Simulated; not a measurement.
# La3Al: spectral function in the small cell's zone, part 2 of 2

Wanted: the spectral function A(k,E) of La3Al along the parent's path.

DFT, LDA+U, plane-wave PAW, default files, scalar-relativistic (the session's first sound run).

So far: The starting structure; Effective bands.

### 2. Effective bands (continued)

Shapes are the site's partial DOS without matrix elements, which overweights lines from ligand s bands. Intensity against emission energy less the core level's binding energy, zero at the Fermi level; read off at these points; values in % of the unpolarised maximum:

```csv
emission energy less the core level's binding energy (eV),Al K-beta,"Al L2,3"
-19.00,0.680,0.0837
-18.50,1.10,0.139
-18.00,2.03,0.290
-17.50,4.01,0.706
-17.00,6.00,1.05
-16.50,5.15,0.698
-16.00,3.12,0.331
-15.50,1.73,0.163
-15.00,0.991,0.104
-14.50,0.645,0.0803
-14.00,0.471,0.0705
-13.50,0.374,0.0671
-13.00,0.317,0.0674
-12.50,0.283,0.0705
-12.00,0.264,0.0759
-11.50,0.255,0.0838
-11.00,0.254,0.0944
-10.50,0.260,0.109
-10.00,0.272,0.127
-9.50,0.290,0.153
-9.00,0.315,0.187
-8.50,0.349,0.236
-8.00,0.394,0.309
-7.50,0.453,0.424
-7.00,0.534,0.622
-6.50,0.647,1.01
-6.00,0.824,2.08
-5.50,1.17,7.72
-5.00,1.85,34.0
-4.50,2.58,96.0
-4.42,2.64,99.6
-4.00,2.80,43.2
-3.50,3.80,5.43
-3.00,7.27,1.92
-2.50,20.6,1.66
-2.00,52.0,3.54
-1.50,85.0,3.75
-1.12,99.9,3.53
-1.00,98.1,3.47
-0.50,69.7,2.88
0.00,32.0,1.32
0.50,9.95,0.202
1.00,4.31,0.136
```

Sums over each group's atoms; left-over states aren't shared out by site. Site centres, by row:

```csv
group,element,shell,occupied states,centre of occupied part (eV),centre up to the window's top (eV)
La1,La,6s,1.606,-3.967,-2.744
La1,La,5p,17.26,-16.5,-16.5
La1,La,5d,7.544,-1.985,-0.1801
La1,La,4f,0.1387,-2.754,1.218
Al4,Al,3s,1.098,-4.495,-3.7
Al4,Al,3p,1.985,-2.224,-1.159
```

The broadened DOS, unweighted empty DOS by E, zero at the Fermi level; read off at these points:

E (eV), broadened DOS, unweighted empty DOS (states/eV/cell) and a bar:
```
    -0.93       0.00 
    -0.82       0.00 
    -0.72       0.00 
    -0.62       0.01 
    -0.53       0.05 
    -0.42       0.15 #
    -0.33       0.40 ##
    -0.23       0.87 ####
    -0.03       2.44 ############
     0.07       3.17 ###############
     0.17       3.58 #################
     0.28       3.61 #################
     0.38       3.43 #################
     0.47       3.27 ################
     0.57       3.28 ################
     0.68       3.52 #################
     0.78       3.98 ###################
     0.88       4.60 ######################
     0.97       5.30 ##########################
     1.07       5.90 #############################
     1.18       6.20 ##############################
     1.27       6.08 #############################
     1.48       4.64 ######################
     1.57       3.68 ##################
     1.68       2.85 ##############
     1.77       2.32 ###########
     1.88       2.14 ##########
     1.98       2.30 ###########
     2.08       2.68 #############
     2.17       3.19 ###############
```

ELF in the ac plane at fractional y = 0.000, with atoms of La and Al within 0.2 Å of it. It is the smooth field of the valence electrons, not physical close to the nuclei.

Values, 14 rows by 14 columns, each cell a mean:
```
0.20 0.15 0.57 0.72 0.64 0.49 0.39 0.36 0.42 0.56 0.69 0.70 0.38 0.11
0.30 0.49 0.69 0.67 0.50 0.31 0.21 0.19 0.24 0.39 0.58 0.70 0.63 0.38
0.69 0.71 0.67 0.50 0.27 0.17 0.16 0.16 0.15 0.20 0.37 0.58 0.70 0.70
0.71 0.66 0.50 0.27 0.18 0.32 0.48 0.52 0.42 0.23 0.20 0.37 0.58 0.69
0.59 0.50 0.29 0.17 0.36 0.71 0.81 0.81 0.79 0.58 0.23 0.20 0.39 0.56
0.47 0.35 0.17 0.21 0.63 0.81 0.59 0.47 0.72 0.79 0.42 0.15 0.24 0.42
0.42 0.29 0.14 0.26 0.72 0.74 0.22 0.06 0.47 0.81 0.52 0.16 0.19 0.36
0.44 0.31 0.16 0.24 0.69 0.78 0.39 0.22 0.59 0.81 0.48 0.16 0.21 0.39
0.54 0.42 0.22 0.18 0.50 0.80 0.78 0.74 0.81 0.71 0.32 0.17 0.31 0.49
0.66 0.59 0.40 0.20 0.23 0.50 0.69 0.72 0.63 0.36 0.18 0.27 0.50 0.64
0.73 0.71 0.61 0.40 0.20 0.18 0.24 0.26 0.21 0.17 0.27 0.50 0.67 0.72
0.51 0.63 0.70 0.61 0.40 0.22 0.16 0.14 0.17 0.29 0.50 0.67 0.69 0.57
0.12 0.27 0.63 0.71 0.59 0.42 0.31 0.29 0.35 0.50 0.66 0.71 0.49 0.15
0.46 0.12 0.51 0.73 0.66 0.54 0.44 0.42 0.47 0.59 0.71 0.69 0.30 0.20
```
Columns run along a (5.0 Å), rows up along c (5.0 Å). Atoms in or near the plane, at fractional coordinates: La at (0.50, 0.50), Al at (0.00, 0.00).

Electrostatic potential energy in the ac plane at fractional y = 0.000, with atoms of La and Al within 0.2 Å of it. With pseudopotentials it is smooth inside the atoms' cores, unlike the true potential.

Ten even steps from '0' (-35 eV) to '9' (14 eV), each cell a mean:
```
76689999999756
56799999999875
78999988999987
99998876789999
99997521368999
99986100037999
99984035016899
99985013027899
99987300158999
99998754678999
89999888899998
67899999999976
65799999999866
86689999999757
```
Columns run along a (5.0 Å; values clipped at the 3rd and 97th percentile), rows up along c (5.0 Å). Atoms in or near the plane, at fractional coordinates: La at (0.50, 0.50), Al at (0.00, 0.00).

Valence density in the ac plane at fractional y = 0.000, with atoms of La and Al within 0.2 Å of it. It is the smooth field of the valence electrons, not physical close to the nuclei.

Ten even steps from '0' (0.1 e/Å³) to '9' (1.6 e/Å³), each cell a mean:
```
00000000000000
00000000000000
00000000000000
00000122100000
00001478630000
00003899961000
00014988982000
00004998972000
00002699841000
00000244310000
00000001000000
00000000000000
00000000000000
00000000000000
```
Columns run along a (5.0 Å), rows up along c (5.0 Å). Atoms in or near the plane, at fractional coordinates: La at (0.50, 0.50), Al at (0.00, 0.00).

The spectra weight each projected shell by its atomic cross section (Dirac–Hartree–Slater) and angular factor, for unpolarised light with the analyser at 54.7° from the beam. Broadening, on top of any smearing of the DOS itself: a Gaussian of 0.3 eV and a Lorentzian of 0.05 eV plus 0.05 times the binding energy (full widths), Fermi edge at 300 K. Curves are cut 10 eV under the photon energy, above any shell that the free atom's threshold puts out of reach, or at the lower edge of the window: 11.2 eV at 21.2 eV, 19.4 eV at 40.8 eV, 19.4 eV at 150 eV, 19.4 eV at 1486.7 eV and 19.4 eV at 9251.7 eV. A star in tables and legends marks shells that hold the states left over by the projection (0.1 % of the filled ones), a stand-in for orbitals that the files don't project on. Dipole terms alone, which is rough above 3 keV; no background, satellites or final-state effects.

Share of each shell in the spectrum's area (%), by photon energy:

```csv
shell,21.2 eV,40.8 eV,150 eV,1486.7 eV,9251.7 eV
La 6s,0.1,0.3,1.1,0.8,1.5
La 5p,0.0,69.2,71.5,82.2,93.9
La 5d,98.4,26.6,8.9,15.1,3.9
La 4f,0.1,1.1,10.0,0.4,0.0
Al 3s,0.7,1.2,3.8,1.2,0.6
Al 3p,0.5,1.5,4.5,0.2,0.0
```

Cross sections used, in Mb an electron:

```csv
shell,21.2 eV,40.8 eV,150 eV,1486.7 eV,9251.7 eV
La 6s,0.022,0.023,0.0057,1.6e-4,4.8e-6
La 5p,-,0.55,0.034,0.0016,2.8e-5
La 5d,3.4,0.48,0.0094,6.5e-4,2.6e-6
La 4f,0.28,1.1,0.58,8.8e-4,4.3e-7
Al 3s,0.15,0.15,0.028,3.5e-4,2.9e-6
Al 3p,0.070,0.10,0.018,4.0e-5,5.9e-8
```

States with weight above 0.08 nearest the zero at Γ of the zone, within the window kept, -5.5 to 3.1 eV (levels that the program groups as degenerate share a row):

```csv
E (eV),"weight, total"
-5.51,0.56
-2.84,0.22
-1.14,0.29
1.30,0.51
2.91,2.44
```

States with weight above 0.08 nearest the zero at X of the zone, within the window kept, -5.5 to 3.1 eV (levels that the program groups as degenerate share a row):

```csv
E (eV),"weight, total"
-5.51,0.14
-2.84,0.26
-1.23,0.64
-1.14,0.90
1.30,0.83
2.91,0.19
```

States with weight above 0.08 nearest the zero at U of the zone, within the window kept, -5.5 to 3.1 eV (levels that the program groups as degenerate share a row):

```csv
E (eV),"weight, total"
-4.67,0.16
-1.79,0.28
-1.34,0.53
-1.23,0.09
-1.11,0.15
-0.48,0.56
0.30,0.16
1.35,0.44
2.65,0.10
3.06,0.41
```

States with weight above 0.08 nearest the zero at K of the zone, within the window kept, -5.5 to 3.1 eV (levels that the program groups as degenerate share a row):

```csv
E (eV),"weight, total"
-4.67,0.16
-1.79,0.28
-1.34,0.53
-1.23,0.09
-1.11,0.15
-0.48,0.56
0.30,0.16
1.35,0.44
2.65,0.10
3.06,0.41
```

At the Fermi level the DOS is 5.38 states/eV a cell, and on the broadened curves La 5d holds 77 % of the total there.

### 3. With spin–orbit coupling

This step: DFT, LDA+U, plane-wave PAW, default files, with spin-orbit coupling.

Spin–orbit coupling splits and shifts levels of heavy atoms, so the bands are solved again with spinors.

Input file input.yaml:

```yaml
crystal:
  lattice:
    - [4.9774520267, 0.0, 0.0]
    - [0.0, 4.9774520267, 0.0]
    - [0.0, 0.0, 4.9774520267]
  atoms:
    - { symbol: La, position: [0.5, 0.0, 0.5] }
    - { symbol: La, position: [0.5, 0.5, 0.0] }
    - { symbol: La, position: [0.0, 0.5, 0.5] }
    - { symbol: Al, position: [0.0, 0.0, 0.0] }
kpoints:
  mp_grid: { grid: [8, 8, 8] }
scf:
  occupations: { method: fermi_dirac, width: 0.05 }
  n_extra_bands: 20
hamiltonian:
  xc: lda
  pseudopotentials: { kind: paw_fr }
  hubbard: [{ species: La, l: f, u_eff: 6 }]
output:
  forces: true
  stress: true
  eigenstates:
    kpoints:
      - [0.0, 0.0, 0.0]
      - [0.0, 0.08333333, 0.0]
      - [0.0, 0.16666667, 0.0]
      - [0.0, 0.25, 0.0]
      - [0.0, 0.33333333, 0.0]
      - [0.0, 0.41666667, 0.0]
      # [... 44 more points ...]
      - [0.16666667, 0.0, 0.0]
      - [0.08333333, 0.0, 0.0]
    e_range: [-9.0, 4.0]
    unfold: { supercell_matrix: [[-1, 1, 1], [1, -1, 1], [1, 1, -1]] }
magnetization:
  noncollinear: true
  spin_orbit: true
```

Command:

```console
> dft run input.yaml --threads 4 --pin off --max-ram 10240MiB --backend cpu --events-out ev --progress --plain --runs-dir out
```

Numbers of over 12 decimals in the logs are rounded to 6 here.

Log:

```text
[...]
non-collinear run that drives no moment, with spin-orbit: no starting moment large enough to seed its density (crystal.atoms[].spin), no starting occupations that ask for one, no magnetisation constraint and no magnetic field, so the semilocal B_xc is pinned to zero
Crystal: 4 atoms, lattice volume = 123.317 Å³
Basis set: ecut = 420 eV, 2469 PW (Γ)
Bands: 56, of which v1, the nominal top of the filled ones, is band 36 counted from 1 (35 counted from 0)
Symmetry: 48 space group operations + 48 with time reversal
[...]
k-points: 35 of 512
Projection manifold: j_resolved (fully-relativistic pseudo-atomic orbitals)
[...]
SCF iter   1: F=—  HF=-18757.224972 eV  |F-HF|=—  |Δ(HF+E_count)|=         —  Δρ=2.63e-2  dr2=1.51e0  dr2_m=0.00e0 (ungated)  ethr=3.10e-3  |M|=0.00e0 ∫|m|=0.00e0 μB  |m|>n=0.0e0 m-floor=0.0e0 τ_xc=0.0e0  β_m=0.30  ⟨swp⟩=6.4  Hψ=11836  notcnv=0  defer=109
[...]
spin=Noncollinear: Kerker preconditioning applied to the charge; magnetization (m_x, m_y, m_z) channels mix plain (no charge-response kernel on spin).
SCF iter   2: F=—  HF=-18756.985188 eV  |F-HF|=—  |Δ(HF+E_count)|=   2.40e-1  Δρ=1.95e-2  dr2=8.41e-1  dr2_m=0.00e0 (ungated)  ethr=3.10e-3  |M|=0.00e0 ∫|m|=0.00e0 μB  |m|>n=0.0e0 m-floor=0.0e0 τ_xc=0.0e0  β_m=0.65  ⟨swp⟩=2.1  Hψ=2601  notcnv=0  defer=268
[...]
SCF iter   7: F=-18756.655550 eV  HF=-18756.655550 eV  |F-HF|=1.83e-8  |Δ(HF+E_count)|=   1.60e-7  Δρ=3.24e-6  dr2=2.58e-8  dr2_m=0.00e0 (ungated)  ethr=2.78e-10  |M|=0.00e0 ∫|m|=0.00e0 μB  |m|>n=0.0e0 m-floor=0.0e0 τ_xc=0.0e0  ⟨swp⟩=19.3  Hψ=13135  notcnv=0
SCF 1 converged in 7 iterations: F = -18756.655550 eV  dr2 = 2.58e-8
[...]
NSCF: frozen V_eff on 52 k-points
SCF converged after 7 iterations
Magnetization: |M| = 0.0000 μB,  M = (+0.0000, +0.0000, +0.0000) μB
Absolute magnetization: 0.0000 μB (∫|m|)
  site 0: m = (+0.0000, +0.0000, +0.0000) μB, |m| = 0.0000 μB  (R = 1.45 Å)
  site 1: m = (+0.0000, +0.0000, +0.0000) μB, |m| = 0.0000 μB  (R = 1.45 Å)
  site 2: m = (+0.0000, +0.0000, +0.0000) μB, |m| = 0.0000 μB  (R = 1.45 Å)
  site 3: m = (+0.0000, +0.0000, +0.0000) μB, |m| = 0.0000 μB  (R = 1.45 Å)
Free energy (F): -18756.655550 eV
[...]
Internal energy: -18756.607980 eV  (E = F + TS)
E sigma→0 (E₀):  -18756.631765 eV
Entropy (-TS):   -0.047570 eV (-11.893 meV/atom)
Fermi energy:    10.721658 eV
[...]
--- Hubbard shell moments (per corrected site; Tr N, ν in electrons; μ in μ_B) ---
  shell 0: Tr N=0.0419  μ_S=(-0.0000, -0.0000, +0.0000)  μ_L=(+0.0000, -0.0000, -0.0000)  μ=(+0.0000, -0.0000, -0.0000)  ν=0.0002 (axis n/a)
  shell 1: Tr N=0.0419  μ_S=(-0.0000, -0.0000, +0.0000)  μ_L=(-0.0000, -0.0000, -0.0000)  μ=(-0.0000, -0.0000, -0.0000)  ν=0.0002 (axis n/a)
  shell 2: Tr N=0.0419  μ_S=(-0.0000, -0.0000, -0.0000)  μ_L=(-0.0000, +0.0000, +0.0000)  μ=(-0.0000, +0.0000, -0.0000)  ν=0.0002 (axis n/a)
[...]
--- Stress (GPa, compression-positive) ---
       -1.760837      -0.000000      -0.000000
       -0.000000      -1.760837       0.000000
        0.000000       0.000000      -1.760837
  P = ⅓ Tr σ = -1.7608 GPa (-17.608 kbar)
--- Band table (eV; the first three rows and the last of 35) ---
  k-point 0: bands = [... 32 lower, 9.5804, 9.5804, 9.5924, 9.5924, 9.5924, 9.5924, 12.0153, 12.0153, ... 16 higher]
  k-point 1: bands = [... 32 lower, 9.6638, 9.6638, 9.6680, 9.6680, 9.6920, 9.6920, 11.8225, 11.8225, ... 16 higher]
  k-point 2: bands = [... 32 lower, 9.8277, 9.8277, 9.8672, 9.8672, 10.1706, 10.1706, 11.7140, 11.7140, ... 16 higher]
  k-point 34: bands = [... 32 lower, 11.1216, 11.1216, 11.1216, 11.1216, 11.3547, 11.3547, 12.0050, 12.0050, ... 16 higher]
Occupation matrices written to <dir>
```

Run time: 66 s. Hardware: 4 threads of Arm Neoverse V1, shared host; peak memory 1.8 GiB; 4.4 min of CPU time.

Numbers from this step:

```yaml
free_energy: -18756.6555 eV
energy_at_zero_smearing: -18756.6318 eV
smearing_term_ts: 0.04757 eV
pressure: -1.761 GPa
```

A(k,E), total over k along the path and E. Zero: Fermi level.

Ten even steps from '_' (0.0 eV⁻¹) to '@' (6.4 eV⁻¹), each cell a mean:
```
@@..::--..______..::::--..--::==@@%%--==**--........::..____
__--..::____________----==--______________::::........______
____--==..________....::....____________....__::__..--______
::--==::::----::....________....::::....::::--::..::..------
______________....____..--....::____..::__..::__--::..______
__________________....::..--::______......::..--::____..____
______::..______..::....________________..____::::........__
......::--==++**--::::____..__............__......::----++++
______....::::..::--::----::..____________::::............::
________::______..____________________....____________..____
______..__..__..____________________________________..______
____________________________________________________________
____________________________________________________________
______..______________......________________________________
____..______________________::______........__..____________
..::__________________________::::::..______________________
____________________________________________________________
____________________________________________________________
____________________________________________________________
____________________________________________________________
____________________________________________________________
____________________________________________________________
```
Columns: k along the path (Å⁻¹) from 0 to 5.66 (not evenly spaced); rows upwards: E (eV) from -8.7 to 3.02.

Peaks of A(k,E) at the labelled points: for each region the eleven nearest the zero at most, each over 6 % of that point's highest, and the highest may be left out; weight and spread sum the levels within three half widths or 0.3 eV, so near peaks share levels. Peaks of the spectral function:

```csv
point,weight on,E (eV),A (1/eV),weight near the peak,rms spread of levels (eV)
Γ,total,-5.5,4.491,1.127,0
Γ,total,-2.82,1.722,0.434,0
Γ,total,-1.14,2.607,0.731,0.035
Γ,total,1.3,4.093,1.023,0.007
Γ,total,2.9,15.56,4.873,0.047
X,total,-5.5,1.164,0.291,0
X,total,-2.82,2.083,0.522,0
X,total,-1.16,9.695,3.09,0.043
X,total,1.3,6.563,1.659,0.007
X,total,2.9,1.241,0.376,0.047
U,total,-4.66,1.301,0.325,0
U,total,-1.78,2.4,0.556,0
U,total,-1.34,4.657,1.531,0.095
U,total,-0.48,4.574,1.125,0
U,total,0.3,1.409,0.331,0
U,total,1.36,3.687,0.971,0.021
U,total,2.66,1.004,0.204,0
K,total,-4.66,1.301,0.325,0
K,total,-1.78,2.4,0.556,0
K,total,-1.34,4.657,1.531,0.095
K,total,-0.48,4.574,1.125,0
K,total,0.3,1.409,0.331,0
K,total,1.36,3.687,0.971,0.021
K,total,2.66,1.004,0.204,0
L,total,-5.02,1.97,0.5,0
L,total,-1.3,5.971,1.5,0.002
L,total,0.4,4.258,1.5,0.11
L,total,0.62,2.505,1.5,0.11
L,total,1.3,4.693,1.5,0.055
L,total,2.52,6.019,1.5,0.004
W,total,-4.28,1.261,0.314,0
W,total,-2.56,1.696,0.419,0
W,total,-1.28,2.409,0.569,0
W,total,-0.74,5.277,1.558,0.036
W,total,0.54,3.62,0.896,0
W,total,1.6,5.173,1.701,0.072
W,total,2.08,1.58,0.328,0
W,total,2.66,2.364,0.627,0.033
```

Levels are drawn here with a half width of 0.08 eV, so heights of A(k,E) don't compare between steps with other widths.

### 4. Summary of results

| Item | Value |
| --- | --- |
| least gap of the main run, on its meshes and path | under 0.05 eV or none |
| weight of the stored levels near the edges (6 eV each way at most) held by levels of under half a state | 55 %, in 8.2 levels a point |
| strongest listed peak within 13 eV of the zero, at 1486.7 eV | 1.1 eV binding, mostly La 5d |
| strongest listed peak within 13 eV of the zero, at 21.2 eV | 1.0 eV binding, mostly La 5d |

**Reading.** In La3Al, 14 % of the unfolded weight of the stored levels near the edges (6 eV each way at most) lies in levels of weight 0.8 or more, which follow one band of the small cell, and 55 % in levels under 0.5; close or degenerate levels can share a band's weight without a visible splitting, and the cell has no clear gap on its mesh. At 21.2 eV the valence spectrum has its highest listed peak within 10.8 eV at 1.0 eV (La 5d). At 1486.7 eV the valence spectrum has its highest listed peaks within 13 eV at 1.1 eV (La 5d) and 4.4 eV (mixed, La 5d leading), and the deeper La 5p line at 16.2 eV is higher still (without the spin–orbit splitting that a measurement shows). The shell named is the one with most of the intensity, cross sections included, not always the one with most states there. The structure comes from a computed Materials Project entry, not from a measurement. The small cell is a construct: the lattice that results if the sites told apart by the superstructure are taken as alike. No such crystal need exist. Point labels of the unfolded spectra are those of the small cell's ideal zone; band tables of other cells use their own zones, and a strained cell shifts the points a little. In an ordered cell, fractional weights come from the new period, which folds the small cell's bands onto each other and mixes them.

[Logs are printed without paths, hosts, clocks, repeated set-up lines and the standing remarks that a program may print on its own settings, such as how far it seeks lower states.]

[Hosts, paths, dates, database ids (printed as entryN), source tags and the programs' standing remarks are cut or masked in the printed files.]

[Maps of the electrostatic potential energy from the program leave out the sawtooth potential of an applied field or a dipole correction, so their vacuum need not be flat; work functions include it.]
